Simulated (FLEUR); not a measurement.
## EuS: one coupling from two orders, and a test

Can a spin model with one coupling foretell the energy of a further order of EuS?

Method: PBEsol with U = 6.7 eV, J = 0.7 eV on Eu f; all-electron FLAPW, Dirac cores, scalar-relativistic bands, in FLEUR MaX-R8.1.

The database entry behind the starting cell differs from later determinations by our own check (0.1 to 0.3 % short, probably kX units), so it need not match the best structure at ambient conditions.

## 1. Starting point

It takes space group Fm-3m (No. 225, cubic). Conventional cell: a = 5.957 Å, b = 5.957 Å, c = 5.957 Å, α = 90.00°, β = 90.00°, γ = 90.00°. Nearest to Eu lie 6 S at 2.98 Å. Nearest to S lie 6 Eu at 2.98 Å. Farther neighbours and most contacts between anions are not listed.

Structure file:

```xyz
2
Lattice="0.0000 2.9785 2.9785 2.9785 0.0000 2.9785 2.9785 2.9785 0.0000" Properties=species:S:1:pos:R:3 pbc="T T T"
Eu    0.0000    0.0000    0.0000
S     2.9785    2.9785    2.9785
```

## 2. The parallel order

All energies count from this run. A Hubbard U acts on the open shell, since semilocal functionals spread its electrons too much.

The file n_mmp_mat seeds the f occupations with whole cubic orbitals by Hund's first rule, so that the U acts from the first pass. inpgen writes inp.xml from crystal.txt; cutoffs, mixing, functional, smearing and local orbitals are then set in the file. The k list default-1 (kpts.xml, not shown) is a Γ-centred 6×6×6 mesh; where the ranks do not divide the number of points, some are split in two of half the weight.

The input, inp.xml:

```
<?xml version="1.0" encoding="UTF-8" standalone="no"?>
<fleurInput fleurInputVersion="0.39">
   <comment>
      EuS
   </comment>
   <calculationSetup>
      <cutoffs Kmax="3.6" Gmax="10.8" GmaxXC="10.8" numbands="0"/>
      <scfLoop itmax="130" minDistance="0.0001" maxIterBroyd="15" imix="Anderson" alpha="0.05" precondParam="0.0" spinf="2.0" sdNocoIR="T"/>
      <coreElectrons ctail="T" frcor="F" kcrel="0" coretail_lmax="0"/>
      <xcFunctional name="PBEs" relativisticCorrections="F"/>
      <magnetism jspins="2"/>
      <soc l_soc="F" theta="0.0" phi="0.0" spav="F"/>
      <expertModes spex="0" secvar="F"/>
      <geometryOptimization l_f="F" forcealpha="1.0" forcemix="BFGS" epsdisp="0.00001" epsforce="0.00001"/>
      <ldaU l_linMix="F" mixParam="0.05" spinf="1.0"/>
   </calculationSetup>
   <cell>
      <bzIntegration valenceElectrons="23.0" mode="hist" fermiSmearingEnergy="0.00110248">
         <kPointListSelection listName="default-1"/>
         <xi:include xmlns:xi="http://www.w3.org/2001/XInclude" href="kpts.xml"> </xi:include>
      </bzIntegration>
      <xi:include xmlns:xi="http://www.w3.org/2001/XInclude" href="sym.xml"> </xi:include>
      <bulkLattice scale="1.0">
         <bravaisMatrix>
            <row-1>    0.0000000000000000     5.6285492621210995     5.6285492621210995</row-1>
            <row-2>    5.6285492621210995     0.0000000000000000     5.6285492621210995</row-2>
            <row-3>    5.6285492621210995     5.6285492621210995     0.0000000000000000</row-3>
         </bravaisMatrix>
      </bulkLattice>
   </cell>
   <atomSpecies>
      <species name="Europium (7.000" element="Eu" atomicNumber="63">
         <mtSphere radius="2.8" gridPoints="925" logIncrement="0.014"/>
         <atomicCutoffs lmax="10" lnonsphr="8"/>
         <electronConfig flipSpins="F">
            <coreConfig>(1s1/2) (2s1/2) (2p1/2) (2p3/2) (3s1/2) (3p1/2) (3p3/2) (4s1/2) (3d3/2) (3d5/2) (4p1/2) (4p3/2) (4d3/2) (4d5/2)</coreConfig>
            <valenceConfig>(5s1/2) (5p1/2) (5p3/2) (6s1/2) (4f5/2) (4f7/2)</valenceConfig>
            <stateOccupation state="(4f5/2)" spinUp="3.0" spinDown="0.0"/>
            <stateOccupation state="(4f7/2)" spinUp="4.0" spinDown="0.0"/>
         </electronConfig>
         <energyParameters s="6" p="6" d="5" f="4"/>
         <ldaU l="3" U="6.7" J="0.7" l_amf="F"/>
         <lo type="SCLO" l="0" n="5" eDeriv="0"/>
         <lo type="SCLO" l="1" n="5" eDeriv="0"/>
      </species>
      <species name="Sulfur (S)" element="S" atomicNumber="16">
         <mtSphere radius="2.17" gridPoints="717" logIncrement="0.016"/>
         <atomicCutoffs lmax="8" lnonsphr="6"/>
         <electronConfig flipSpins="F">
            <coreConfig>(1s1/2) (2s1/2) (2p1/2) (2p3/2)</coreConfig>
            <valenceConfig>(3s1/2) (3p1/2) (3p3/2)</valenceConfig>
            <stateOccupation state="(3p1/2)" spinUp="0.666667" spinDown="0.666667"/>
            <stateOccupation state="(3p3/2)" spinUp="1.333333" spinDown="1.333333"/>
         </electronConfig>
         <energyParameters s="3" p="3" d="3" f="4"/>
      </species>
   </atomSpecies>
   <atomGroups>
      <atomGroup species="Europium (7.000">
         <relPos label="                   1">.0000000000 .0000000000 .0000000000</relPos>
         <force calculate="T" relaxXYZ="TTT"/>
      </atomGroup>
      <atomGroup species="Sulfur (S)">
         <relPos label="                   2">1.000/2.000 1.000/2.000 1.000/2.000</relPos>
         <force calculate="T" relaxXYZ="TTT"/>
      </atomGroup>
   </atomGroups>
   <output dos="F" band="F" slice="F">
      <bandDOS minEnergy="-.5*Htr" maxEnergy="0.5*Htr" sigma="0.015" storeEVData="T"/>
      <plotting iplot="0" polar="F">
         <plot TwoD="T" vec1="  1.0  0.0  0.0" vec2="  0.0  1.0  0.0" vec3="  0.0  0.0  1.0" zero="  0.0  0.0  0.0" file="plot"/>
      </plotting>
      <moessbauerParams electricFieldGradient="F" isomerShift="F" coreHyperfine="F" valenceHyperfine="F"/>
   </output>
</fleurInput>
```

The input, crystal.txt:

```
EuS
&input film=F cartesian=F /
0.00000000000  2.97850000000  2.97850000000
2.97850000000  0.00000000000  2.97850000000
2.97850000000  2.97850000000  0.00000000000
1.8897261246
1.0 1.0 1.0

2
63 0.00000000000  0.00000000000  0.00000000000 : 7.000
16 0.50000000000  0.50000000000  0.50000000000

&kpt div1=6 div2=6 div3=6 gamma=T /
```

On the command line:

```
$ OMP_NUM_THREADS=1 inpgen -f crystal.txt > inpgen.log  # inp.xml is then edited as shown
$ OMP_NUM_THREADS=1 mpirun -n 4 fleur_MPI > fleur.log
```

The log of the run:

```text
Welcome to FLEUR        (www.flapw.de)
      MaX-Release 8.1          (www.max-centre.eu)

 ========== k-point set info ==========
 Selected k-point list: default-1
 k-point list type: mesh
 6 x 6 x 6
 Number of k points: 16

 [... set-up left out ...]
 Iteration:     1   Distance:       6.39253188 me/bohr^3
 Iteration:     2   Distance:       5.66182478 me/bohr^3
 Iteration:     3   Distance:       2.83854581 me/bohr^3
 Iteration:     4   Distance:       2.13560574 me/bohr^3
 Iteration:     5   Distance:       1.44007685 me/bohr^3
[...]
[... left out ...]
            <freeEnergy value="-11247.4408123993"/>
            <extrapolationTo0K value="-11247.4408123993"/>
         </totalEnergy>
         [... left out ...]
         <ldaUDensityMatrixConvergence>
            <distance spin="1" distance="0.000000"/>
            <distance spin="2" distance="0.000000"/>
         </ldaUDensityMatrixConvergence>
         <densityConvergence units="me/bohr^3">
            <chargeDensity spin="1" distance="0.0000160547"/>
            <chargeDensity spin="2" distance="0.0000125494"/>
            <overallChargeDensity distance="0.0000259490"/>
            <spinDensity distance="0.0000125349"/>
         </densityConvergence>
      </iteration>
```

Wall time 10 s (4 MPI ranks of Intel Xeon 6975P-C (Granite Rapids), shared host); peak memory 0.28 GiB.

Spin moment in the muffin-tin sphere by atom:

```
atom  spin moment in the muffin-tin sphere (μB)
 Eu1                                       6.94
  S2                                      -0.06
```

This step gave:

```
free energy                                                       : -306058.4562 eV
program's band gap on this mesh (in a metal only a level spacing) : 0.5725 eV
magnetization                                                     : 7 μB
final state                                                       : ferromagnetic, with opposed induced moments
```

After 15 cycles the largest moment stands at 6.94 μB.

## 3. The orders used for the fit

The other orders were run with the same settings, on meshes that hold the same points. Free energies are divided by the number of Eu atoms; q is in fractions of the reciprocal vectors of the first run's cell.

```
              order  atoms   mesh  free energy (eV)     eV per Eu  largest moment (μB)
                F +      2  6×6×6      -306058.4562  -306058.4562                 6.94
AF q=(0,1/2,1/2) +-      4  6×3×6      -612116.9000  -306058.4500                 6.93
```

## 4. Counting neighbours

With E = −Σ J e_i·e_j over ordered pairs of unit vectors, turning a neighbour from parallel to opposed costs 2J a Eu atom. So an order lies 2 Σ n J over the parallel one, n being the opposed neighbours in each shell.

```
shell  distance (Å)  neighbours  opposed in AF q=(0,1/2,1/2) +-  opposed in AF q=(0,0,1/2) +-
   J1          4.21          12                               8                             6
   J2          5.96           6                               0                             6
```

Only J1 is kept.

## 5. Solving

```
2 × 8 × J1 = +6.2 meV    (AF q=(0,1/2,1/2) +-)
J1 = +0.39 meV
```

## 6. The test

The couplings now give the orders that were left out:

```
2 × 6 × (+0.39) = +4.7 meV    (AF q=(0,0,1/2) +-)
```

The runs themselves:

```
            order  atoms   mesh  free energy (eV)     eV per Eu  largest moment (μB)  over the parallel order (meV)  foretold (meV)
AF q=(0,0,1/2) +-      4  6×6×3      -612116.9074  -306058.4537                 6.94                           +2.5            +4.7
```

## 7. One more shell

One try is to add the next shell, though changing moments can also cause the miss. Both differences then fix both couplings, and no order is left for a test.

```
2 × 8 × J1 = +6.2 meV    (AF q=(0,1/2,1/2) +-)
2 × 6 × J1 + 2 × 6 × J2 = +2.5 meV    (AF q=(0,0,1/2) +-)
J1 = +0.39 meV
J2 = -0.18 meV
```

## 8. What came out

```yaml
effective_coupling_of_the_reversed_pairs_counted_on_j1_eu_eu_at_4p21_a: 0.39 meV
largest_miss_on_the_orders_left_out: 2.2 meV
j1_with_two_shells: 0.39 meV
j2_with_two_shells: -0.18 meV
```

**Reading.** The model misses the order left out by 2.2 meV, 35 % of the largest distance from the parallel order, so it fails: these couplings alone don't describe the crystal. With the next shell added the couplings are J1 = +0.39 and J2 = -0.18 meV, untested. The largest moments of the orders differ by 0.15 % of the greatest. One difference fixes one number: it sums all reversed shells and need not be the coupling of the nearest one, even in sign. The f shell is half filled, so the spin-only picture is fair.

[Logs and program files are shortened in this print: banners, set-up blocks, solver, clock and traceback lines can be left out without a mark of their own.]

[Logs are printed without paths, hosts, clocks, repeated set-up lines and the standing remarks that a program may print on its own settings, such as how far it seeks lower states.]

[Hosts, paths, dates, database ids (printed as entryN), source tags and the programs' standing remarks are cut or masked in the printed files.]

[Where a cell is said to come from a database of computed structures, the database is the Materials Project.]
